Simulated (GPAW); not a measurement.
An input for GPAW 26.7.0 (GeS):

```python
import json
import numpy as np
from gpaw.mpi import world
from gpaw.response.g0w0 import G0W0

gw = G0W0('full.gpw',
    filename='gw',
    kpts=[0],
    bands=(8, 12),
    ecut=18,
    nbands=37,
    truncation='2D',
    integrate_gamma='sphere',
    q0_correction=True,
    frequencies={'type': 'nonlinear', 'domega0': 0.15, 'omega2': 15.0},
    eta=0.1,
    nblocksmax=True)
gw.calculate()
res = {mode: {k: v for k, v in r.items() if k != 'sigma_eskwn'}
       for mode, r in gw.all_results.items()}

if world.rank == 0:
    with open('result.json', 'w') as f:
        json.dump(res, f, default=lambda x: x.tolist())
```

```sh
mpirun -n 8 gpaw python run.py
```

The stored states that it reads are on a 8×6×1 mesh. The cell holds 4 atoms: 2 Ge and 2 S. Its edges and angles: a = 3.646 Å, b = 4.299 Å, c = 13.700 Å, α = 90.0°, β = 90.0°, γ = 90.0°. It derives from GeS. Vacuum lies along c.

**Question.** How long will it take on 8 MPI ranks of Arm Neoverse V2, shared host, and how much memory?

It took 40 s; on shared hardware allow 20 s to 80 s. Peak host memory was 2.3 GiB.

The screening grows as filled bands × empty bands × pairs of k points, times the square of the screening basis for the matrix.

[Paths, hosts, dates, memory and timing lines, banners, echoed tables and standing remarks are left out of the program output.]

[Logs are printed without paths, hosts, clocks, repeated set-up lines and the standing remarks that a program may print on its own settings, such as how far it seeks lower states.]

[Runs of the session that timed out or met a known fault of the program may be left out.]

[Hosts, paths, dates, database ids (printed as entryN), source tags and the programs' standing remarks are cut or masked in the printed files.]
